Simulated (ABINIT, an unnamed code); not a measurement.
# Lattice dynamics of BaSi2 (P-3m1) in two programs, part 3 of 4

How does BaSi2 (P-3m1) vibrate, and is this structure a minimum?

ABINIT 10.8.3; DFT PBEsol, scalar-relativistic, plane waves, PseudoDojo norm-conserving pseudopotentials.

So far. Step 3 (Relaxation): The volume changes by -2.7 % in this run and stands -2.7 % from the first cell. Step 5 (Linear response at Γ): The acoustic modes at Γ come out as far as 1.9 cm⁻¹ from zero, where they should vanish, a small numerical error. The relaxed cell has a = 4.045, c = 5.192 Å (conventional setting).

## (7) Interpolated phonon bands

anaddb transforms the dynamical matrices to force constants and back along the path; points of the mesh come back as solved, but for the sum rule and, in polar crystals, the LO-TO term at Γ; the rest is interpolation.

Input file anaddb.abi:

```
ddb_filepath "all_DDB"
output_file "anaddb.abo"
outdata_prefix "anaddb"
ifcflag 1
ngqpt 3 3 2
nqshft 1
q1shft 0.0 0.0 0.0
asr 1
chneut 0
dipdip 0
dipquad 0
quadquad 0
enunit 0
eivec 0
nph1l 93
qph1l 
    0.0 0.0 0.0 1.0
    0.05 0.0 0.0 1.0
    0.1 0.0 0.0 1.0
    0.15 0.0 0.0 1.0
    0.2 0.0 0.0 1.0
    0.25 0.0 0.0 1.0
    0.3 0.0 0.0 1.0
    0.35 0.0 0.0 1.0
    0.4 0.0 0.0 1.0
    0.45 0.0 0.0 1.0
    0.5 0.0 0.0 1.0
    0.48333333 0.03333333 0.0 1.0
    0.46666667 0.06666667 0.0 1.0
    0.45 0.1 0.0 1.0
    0.43333333 0.13333333 0.0 1.0
    0.41666667 0.16666667 0.0 1.0
    0.4 0.2 0.0 1.0
    0.38333333 0.23333333 0.0 1.0
    0.36666667 0.26666667 0.0 1.0
    0.35 0.3 0.0 1.0
    0.33333333 0.33333333 0.0 1.0
    0.3 0.3 0.0 1.0
    0.26666667 0.26666667 0.0 1.0
    0.23333333 0.23333333 0.0 1.0
    0.2 0.2 0.0 1.0
    0.16666667 0.16666667 0.0 1.0
    0.13333333 0.13333333 0.0 1.0
    0.1 0.1 0.0 1.0
    0.06666667 0.06666667 0.0 1.0
    0.03333333 0.03333333 0.0 1.0
    0.0 0.0 0.0 1.0
    0.0 0.0 0.05 1.0
    0.0 0.0 0.1 1.0
    0.0 0.0 0.15 1.0
    0.0 0.0 0.2 1.0
    0.0 0.0 0.25 1.0
    0.0 0.0 0.3 1.0
    0.0 0.0 0.35 1.0
    0.0 0.0 0.4 1.0
    0.0 0.0 0.45 1.0
    0.0 0.0 0.5 1.0
    0.05 0.0 0.5 1.0
    0.1 0.0 0.5 1.0
    0.15 0.0 0.5 1.0
    0.2 0.0 0.5 1.0
    0.25 0.0 0.5 1.0
    0.3 0.0 0.5 1.0
    0.35 0.0 0.5 1.0
    0.4 0.0 0.5 1.0
    0.45 0.0 0.5 1.0
    0.5 0.0 0.5 1.0
    0.48333333 0.03333333 0.5 1.0
    0.46666667 0.06666667 0.5 1.0
    0.45 0.1 0.5 1.0
    0.43333333 0.13333333 0.5 1.0
    0.41666667 0.16666667 0.5 1.0
    0.4 0.2 0.5 1.0
    0.38333333 0.23333333 0.5 1.0
    0.36666667 0.26666667 0.5 1.0
    0.35 0.3 0.5 1.0
    0.33333333 0.33333333 0.5 1.0
    0.3 0.3 0.5 1.0
    0.26666667 0.26666667 0.5 1.0
    0.23333333 0.23333333 0.5 1.0
    0.2 0.2 0.5 1.0
    0.16666667 0.16666667 0.5 1.0
    0.13333333 0.13333333 0.5 1.0
    0.1 0.1 0.5 1.0
    0.06666667 0.06666667 0.5 1.0
    0.03333333 0.03333333 0.5 1.0
    0.0 0.0 0.5 1.0
    0.5 0.0 0.5 1.0
    0.5 0.0 0.45 1.0
    0.5 0.0 0.4 1.0
    0.5 0.0 0.35 1.0
    0.5 0.0 0.3 1.0
    0.5 0.0 0.25 1.0
    0.5 0.0 0.2 1.0
    0.5 0.0 0.15 1.0
    0.5 0.0 0.1 1.0
    0.5 0.0 0.05 1.0
    0.5 0.0 0.0 1.0
    0.33333333 0.33333333 0.5 1.0
    0.33333333 0.33333333 0.45 1.0
    0.33333333 0.33333333 0.4 1.0
    0.33333333 0.33333333 0.35 1.0
    0.33333333 0.33333333 0.3 1.0
    0.33333333 0.33333333 0.25 1.0
    0.33333333 0.33333333 0.2 1.0
    0.33333333 0.33333333 0.15 1.0
    0.33333333 0.33333333 0.1 1.0
    0.33333333 0.33333333 0.05 1.0
    0.33333333 0.33333333 0.0 1.0
```

Input file mrgddb.in:

```
all_DDB
merged
6
dfpt_gammao_DDB
dfpt_qo_DS1_DDB
dfpt_qo_DS2_DDB
dfpt_qo_DS3_DDB
dfpt_qo_DS4_DDB
dfpt_qo_DS5_DDB
```

Run with:

```bash
> mrgddb < mrgddb.in > mrgddb.log
> OMP_NUM_THREADS=1 anaddb anaddb.abi > anaddb.log
```

anaddb.abo, the main output file:

```text
[banners, grids, parts of the stress and lines that vanish by symmetry left out]
-outvars_anaddb: echo values of input variables ----------------------

 Flags :
[...]
Phonon wavevector (reduced coordinates) :  0.00000  0.00000  0.00000
 Phonon energies in Hartree :
[...]
Phonon frequencies in cm-1    :
-  0.000000E+00  0.000000E+00  0.000000E+00  1.445017E+02  1.445017E+02
-  1.755736E+02  1.803003E+02  4.163169E+02  4.163169E+02
[...]
Phonon wavevector (reduced coordinates) :  0.05000  0.00000  0.00000
 Phonon energies in Hartree :
[...]
Phonon frequencies in cm-1    :
-  1.532538E+01  1.623974E+01  2.572251E+01  1.450702E+02  1.451179E+02
-  1.757817E+02  1.817757E+02  4.155136E+02  4.155319E+02
[...]
Phonon wavevector (reduced coordinates) :  0.10000  0.00000  0.00000
 Phonon energies in Hartree :
[...]
Phonon frequencies in cm-1    :
-  2.997191E+01  3.170048E+01  4.942776E+01  1.468088E+02  1.468784E+02
-  1.763233E+02  1.863537E+02  4.130725E+02  4.132438E+02
[...]
Phonon wavevector (reduced coordinates) :  0.15000  0.00000  0.00000
 Phonon energies in Hartree :
[...]
Phonon frequencies in cm-1    :
-  4.340209E+01  4.573686E+01  6.906473E+01  1.495214E+02  1.497413E+02
-  1.769491E+02  1.945009E+02  4.089077E+02  4.096522E+02
[...]
Phonon wavevector (reduced coordinates) :  0.20000  0.00000  0.00000
 Phonon energies in Hartree :
[...]
Phonon frequencies in cm-1    :
-  5.529273E+01  5.793186E+01  8.303440E+01  1.526345E+02  1.536497E+02
-  1.773107E+02  2.067404E+02  4.028996E+02  4.050833E+02
[...]
Phonon wavevector (reduced coordinates) :  0.25000  0.00000  0.00000
 Phonon energies in Hartree :
[...]
Phonon frequencies in cm-1    :
-  6.550294E+01  6.811672E+01  9.111884E+01  1.557277E+02  1.579207E+02
-  1.770887E+02  2.229592E+02  3.949250E+02  3.999710E+02
  Phonon wavevector (reduced coordinates) :  0.30000  0.00000  0.00000
 Phonon energies in Hartree :
[...]
Phonon frequencies in cm-1    :
-  7.394176E+01  7.630871E+01  9.461859E+01  1.583582E+02  1.618507E+02
-  1.761311E+02  2.420854E+02  3.848935E+02  3.948211E+02
  Phonon wavevector (reduced coordinates) :  0.35000  0.00000  0.00000
 Phonon energies in Hartree :
[...]
Phonon frequencies in cm-1    :
-  8.035314E+01  8.260485E+01  9.552389E+01  1.602587E+02  1.649941E+02
-  1.745723E+02  2.626705E+02  3.727839E+02  3.901553E+02
  Phonon wavevector (reduced coordinates) :  0.40000  0.00000  0.00000
 Phonon energies in Hartree :
[...]
Phonon frequencies in cm-1    :
-  8.416458E+01  8.708889E+01  9.590286E+01  1.613999E+02  1.670988E+02
-  1.729063E+02  2.834739E+02  3.586900E+02  3.864478E+02
  Phonon wavevector (reduced coordinates) :  0.45000  0.00000  0.00000
 Phonon energies in Hartree :
[...]
Phonon frequencies in cm-1    :
-  8.537693E+01  8.978938E+01  9.680852E+01  1.619421E+02  1.679771E+02
-  1.718897E+02  3.034201E+02  3.429952E+02  3.840690E+02
  Phonon wavevector (reduced coordinates) :  0.50000  0.00000  0.00000
 Phonon energies in Hartree :
[...]
Phonon frequencies in cm-1    :
-  8.548477E+01  9.069349E+01  9.734430E+01  1.620920E+02  1.680562E+02
-  1.716802E+02  3.174421E+02  3.304239E+02  3.832500E+02
  Phonon wavevector (reduced coordinates) :  0.48333  0.03333  0.00000
 Phonon energies in Hartree :
[...]
Phonon frequencies in cm-1    :
-  8.520308E+01  9.050149E+01  9.719442E+01  1.630246E+02  1.680981E+02
-  1.717079E+02  3.170565E+02  3.302891E+02  3.831250E+02
  Phonon wavevector (reduced coordinates) :  0.46667  0.06667  0.00000
 Phonon energies in Hartree :
[...]
Phonon frequencies in cm-1    :
-  8.443387E+01  8.993901E+01  9.675979E+01  1.656349E+02  1.682215E+02
-  1.718598E+02  3.159394E+02  3.298792E+02  3.827587E+02
  Phonon wavevector (reduced coordinates) :  0.45000  0.10000  0.00000
 Phonon energies in Hartree :
[...]
Phonon frequencies in cm-1    :
-  8.337340E+01  8.904658E+01  9.607562E+01  1.684205E+02  1.690030E+02
-  1.727380E+02  3.142113E+02  3.291768E+02  3.821772E+02
[...]
Phonon wavevector (reduced coordinates) :  0.10000  0.00000  0.50000
 Phonon energies in Hartree :
[...]
Phonon frequencies in cm-1    :
-  7.168800E+01  8.007221E+01  8.131153E+01  1.318643E+02  1.411786E+02
-  1.732512E+02  1.801190E+02  4.126365E+02  4.131540E+02
  Phonon wavevector (reduced coordinates) :  0.15000  0.00000  0.50000
 Phonon energies in Hartree :
[...]
Phonon frequencies in cm-1    :
-  6.964913E+01  7.904169E+01  8.188857E+01  1.380377E+02  1.519335E+02
-  1.742067E+02  1.883623E+02  4.077217E+02  4.092058E+02
  Phonon wavevector (reduced coordinates) :  0.20000  0.00000  0.50000
 Phonon energies in Hartree :
[...]
Phonon frequencies in cm-1    :
-  7.039791E+01  7.825141E+01  8.297537E+01  1.449102E+02  1.593349E+02
-  1.753149E+02  2.024805E+02  4.008343E+02  4.042335E+02
  Phonon wavevector (reduced coordinates) :  0.25000  0.00000  0.50000
 Phonon energies in Hartree :
[...]
Phonon frequencies in cm-1    :
-  7.297660E+01  7.780535E+01  8.497991E+01  1.516026E+02  1.638758E+02
-  1.764022E+02  2.207625E+02  3.919905E+02  3.987359E+02
  Phonon wavevector (reduced coordinates) :  0.30000  0.00000  0.50000
 Phonon energies in Hartree :
[...]
Phonon frequencies in cm-1    :
-  7.548395E+01  7.766007E+01  8.851189E+01  1.574855E+02  1.670546E+02
-  1.772974E+02  2.408816E+02  3.812355E+02  3.932674E+02
  Phonon wavevector (reduced coordinates) :  0.35000  0.00000  0.50000
 Phonon energies in Hartree :
[...]
Phonon frequencies in cm-1    :
-  7.690373E+01  7.770517E+01  9.324074E+01  1.621790E+02  1.696004E+02
-  1.778551E+02  2.614639E+02  3.686555E+02  3.883738E+02
[...]
Phonon wavevector (reduced coordinates) :  0.33333  0.33333  0.05000
 Phonon energies in Hartree :
[...]
Phonon frequencies in cm-1    :
-  8.227158E+01  8.227158E+01  8.906010E+01  1.705751E+02  1.705751E+02
-  2.007680E+02  3.122066E+02  3.122066E+02  3.773310E+02
  Phonon wavevector (reduced coordinates) :  0.33333  0.33333  0.00000
 Phonon energies in Hartree :
[...]
Phonon frequencies in cm-1    :
-  8.174064E+01  8.174064E+01  8.904900E+01  1.704671E+02  1.704671E+02
-  2.008770E+02  3.121731E+02  3.121731E+02  3.774284E+02
-
```

Numbers from this step:

```yaml
lowest_frequency_on_the_path: 0 cm⁻¹
```

Anaddb. Phonon branches along the path, in cm⁻¹:

| point | branch 1 | branch 2 | branch 3 | branch 4 | branch 5 | branch 6 | branch 7 | branch 8 | branch 9 |
| --- | --- | --- | --- | --- | --- | --- | --- | --- | --- |
| Γ | 0 | 0 | 0 | 144 | 144 | 176 | 180 | 416 | 416 |
| halfway | 66 | 68 | 91 | 156 | 158 | 177 | 223 | 395 | 400 |
| M | 86 | 91 | 97 | 162 | 168 | 172 | 317 | 330 | 383 |
| halfway | 81 | 87 | 94 | 169 | 171 | 182 | 310 | 327 | 381 |
| K | 82 | 82 | 89 | 170 | 170 | 201 | 312 | 312 | 377 |
| halfway | 61 | 85 | 93 | 160 | 161 | 179 | 233 | 387 | 396 |
| Γ | 0 | 0 | 0 | 144 | 144 | 176 | 180 | 416 | 416 |
| halfway | 53 | 53 | 53 | 138 | 138 | 174 | 179 | 416 | 416 |
| A | 77 | 81 | 81 | 126 | 126 | 172 | 175 | 417 | 417 |
| halfway | 73 | 78 | 85 | 152 | 164 | 176 | 221 | 392 | 399 |
| L | 78 | 78 | 102 | 168 | 174 | 178 | 315 | 326 | 381 |
| halfway | 84 | 90 | 101 | 172 | 177 | 183 | 310 | 325 | 378 |
| H | 90 | 100 | 100 | 175 | 175 | 196 | 314 | 314 | 373 |
| halfway | 75 | 84 | 86 | 160 | 166 | 177 | 234 | 384 | 394 |
| A | 77 | 81 | 81 | 126 | 126 | 172 | 175 | 417 | 417 |
| jump to L | 78 | 78 | 102 | 168 | 174 | 178 | 315 | 326 | 381 |
| halfway | 83 | 84 | 99 | 165 | 171 | 175 | 316 | 328 | 382 |
| M | 86 | 91 | 97 | 162 | 168 | 172 | 317 | 330 | 383 |
| jump to H | 90 | 100 | 100 | 175 | 175 | 196 | 314 | 314 | 373 |
| halfway | 89 | 92 | 92 | 173 | 173 | 199 | 313 | 313 | 375 |
| K | 82 | 82 | 89 | 170 | 170 | 201 | 312 | 312 | 377 |

The phonon branches as a text plot (rows in cm⁻¹):

```
    408 |****             ************             ****
    391 |   ******     ***            ****       ***     ***
    373 |     *   ***** *              *  ********     **   *****
    356 |              *                *       *
    338 |      ***    *                  *                 *
    321 |       ******                    ******       *********
    304 |      *  ****                   * *** *                *
    286 |             *                 *
    269 |     *        *               *        *
    252 |               *                        *
    234 |    *           *                        *
    217 |   *                         *            *
    200 |  *       ****   *          *       ***    *       *****
    182 |******   *    ***********************************  **
    165 |   **************      **** ********   **** *******  ***
    148 |****             ******    ***            ***
    130 |                       *****                **
    113 |
     95 |   **************             ***********     **********
     78 |    *********** **      ************   ************   **
     61 |  **           ****    *                   *
     43 | **              **   *
     26 |**                ** *
      9 |*                  **
         Γ      M   K        Γ    A      L    H      A|L  M|H   K
```

All branches are real along the path.

## (8) Density of states

Sums over the zone need many more wavevectors than were solved, so the interpolation is sampled on a dense mesh.

Input file anaddb.abi:

```
ddb_filepath "all_DDB"
output_file "anaddb.abo"
outdata_prefix "anaddb"
ifcflag 1
ngqpt 3 3 2
nqshft 1
q1shft 0.0 0.0 0.0
asr 1
chneut 0
dipdip 0
dipquad 0
quadquad 0
prtdos 2
ng2qpt 13 13 9
dosdeltae 4.5563e-06
ntemper 11
temperinc 100.0
tempermin 0.0
```

Run with:

```bash
> OMP_NUM_THREADS=1 anaddb anaddb.abi > anaddb.log
```

anaddb.abo, the main output file:

```text
-outvars_anaddb: echo values of input variables ----------------------

 Flags :
     ifcflag         1
 Miscellaneous information :
         asr         1
      chneut         0
 Interatomic Force Constants Inputs :
      dipdip         0
     dipquad         0
    quadquad         0
      ifcana         0
      ifcout         0
 Description of grid 1 :
        brav         1
       ngqpt         3         3         2
      nqshft         1
      q1shft
                     0.00000000E+00  0.00000000E+00  0.00000000E+00
 Phonon DOS information :
   dosdeltae  4.55630000E-06
    dossmear  4.55633525E-06
 Description of grid 2 (Fourier interp. or BZ sampling):
      ng2qpt        13        13         9
      ngrids         4
      q2shft         0.00000000E+00  0.00000000E+00  0.00000000E+00

================================================================================

 read the DDB information and perform some checks

  ==== Info on the Cryst% object ====
 Real(R)+Recip(G) space primitive vectors, cartesian coordinates (Bohr,Bohr^-1):
 R(1)=  7.6434749  0.0000000  0.0000000  G(1)=  0.1308305  0.0755351  0.0000000
 R(2)= -3.8217374  6.6194434  0.0000000  G(2)=  0.0000000  0.1510701  0.0000000
 R(3)=  0.0000000  0.0000000  9.8109918  G(3)=  0.0000000  0.0000000  0.1019265
 Unit cell volume ucvol=  4.9639252E+02 bohr^3
 Angles (23,13,12)=  9.00000000E+01  9.00000000E+01  1.20000000E+02 degrees
 Time-reversal symmetry is present
 Reduced atomic positions [iatom, xred, symbol]:
    1)    0.0000000  0.0000000  0.0000000  Ba
    2)    0.3333333  0.6666667  0.4439354  Si
    3)    0.6666667  0.3333333  0.5560646  Si

 DDB file with 6 blocks has been read.

================================================================================

 Calculation of the interatomic forces

       Homogeneous q point set in the B.Z.
 Grid q points  :       18
  1)   0.00000000E+00  0.00000000E+00  0.00000000E+00
  2)   3.33333333E-01  0.00000000E+00  0.00000000E+00
  3)  -3.33333333E-01  0.00000000E+00  0.00000000E+00
  4)   0.00000000E+00  3.33333333E-01  0.00000000E+00
  5)   3.33333333E-01  3.33333333E-01  0.00000000E+00
  6)  -3.33333333E-01  3.33333333E-01  0.00000000E+00
  7)   0.00000000E+00 -3.33333333E-01  0.00000000E+00
  8)   3.33333333E-01 -3.33333333E-01  0.00000000E+00
  9)  -3.33333333E-01 -3.33333333E-01  0.00000000E+00
 10)   0.00000000E+00  0.00000000E+00  5.00000000E-01
 11)   3.33333333E-01  0.00000000E+00  5.00000000E-01
 12)  -3.33333333E-01  0.00000000E+00  5.00000000E-01
 13)   0.00000000E+00  3.33333333E-01  5.00000000E-01
 14)   3.33333333E-01  3.33333333E-01  5.00000000E-01
 15)  -3.33333333E-01  3.33333333E-01  5.00000000E-01
 16)   0.00000000E+00 -3.33333333E-01  5.00000000E-01
 17)   3.33333333E-01 -3.33333333E-01  5.00000000E-01
 18)  -3.33333333E-01 -3.33333333E-01  5.00000000E-01

 The interatomic forces have been obtained

================================================================================

 Calculation of phonon density of states

 Average speed of sound partial sums:     0.1626054982E-02 (at units)
-                                   =           3.5573 [km/s]

 Debye frequency from partial sums:     0.8004676895E-03 (Ha)
-                                 =     0.5266824385E+01 (THz)
-Debye temperature from partial sums:     0.2527677045E+03 (K)

 Average speed of sound:     0.1681017620E-02 (at units)
-                      =           3.6775 [km/s]

 Debye frequency from DOS:     0.8275244717E-03 (Ha)
-                        =     0.5444849460E+01 (THz)
-Debye temperature from DOS:     0.2613115606E+03 (K)

-
```

Read from the output:

```yaml
share_of_modes_beyond_3i_cm_minus1_on_the_dense_interpolated_mesh: 0
zero_point_energy_per_atom: 36.53 meV
heat_capacity_at_300_k: 22.76 J/(mol atoms K)
vibrational_entropy_at_300_k: 31.94 J/(mol atoms K)
```

The phonon density of states has structure finer than the step of the table below, so its rows give means over 20 cm⁻¹, whole bins alone (the curve runs from -30 to 447 cm⁻¹). Peaks (cm⁻¹: height): 87.0: 0.120, 177.0: 0.171, 381.0: 0.0644.

Tetrahedra. Phonon density of states against wavenumber; means over each step:

wavenumber (cm⁻¹), phonon density of states (1/cm⁻¹/cell) and a bar:
```
      -20      0.000 
        0      0.000 
       20      0.001 
       40      0.004 #
       60      0.017 ######
       80      0.085 ##############################
      100      0.041 ###############
      120      0.000 
      140      0.011 ####
      160      0.061 #####################
      180      0.076 ###########################
      200      0.009 ###
      220      0.005 ##
      240      0.006 ##
      260      0.007 ##
      280      0.009 ###
      300      0.014 #####
      320      0.005 ##
      340      0.013 #####
      360      0.010 ####
      380      0.039 ##############
      400      0.027 #########
      420      0.006 ##
```

Harmonic thermodynamic functions per atom, summed over the density of states scaled to three modes an atom; melting is ignored. Thermodynamic functions:

| T (K) | F_vib (meV/atom) | S (J/mol-atom/K) | C_V (J/mol-atom/K) |
| --- | --- | --- | --- |
| 0 | 36.53 | 0 | 0 |
| 50 | 36.01 | 3.462 | 7.048 |
| 100 | 32.31 | 10.83 | 14.33 |
| 200 | 14.36 | 23.1 | 20.61 |
| 300 | -14.39 | 31.94 | 22.76 |
| 400 | -51.1 | 38.62 | 23.65 |
| 500 | -93.98 | 43.95 | 24.1 |
| 600 | -141.9 | 48.37 | 24.35 |
| 700 | -194 | 52.13 | 24.5 |
| 800 | -249.8 | 55.41 | 24.6 |
| 900 | -308.8 | 58.32 | 24.67 |
| 1000 | -370.6 | 60.92 | 24.73 |

At 300 K the heat capacity has reached 91 % of the Dulong-Petit value.

(Continued in part 4 of 4.)

[Host names and launcher messages were left out of these logs when they were recorded.]

[Logs are printed without paths, hosts, clocks, repeated set-up lines and the standing remarks that a program may print on its own settings, such as how far it seeks lower states.]

[Hosts, paths, dates, database ids (printed as entryN), source tags and the programs' standing remarks are cut or masked in the printed files.]
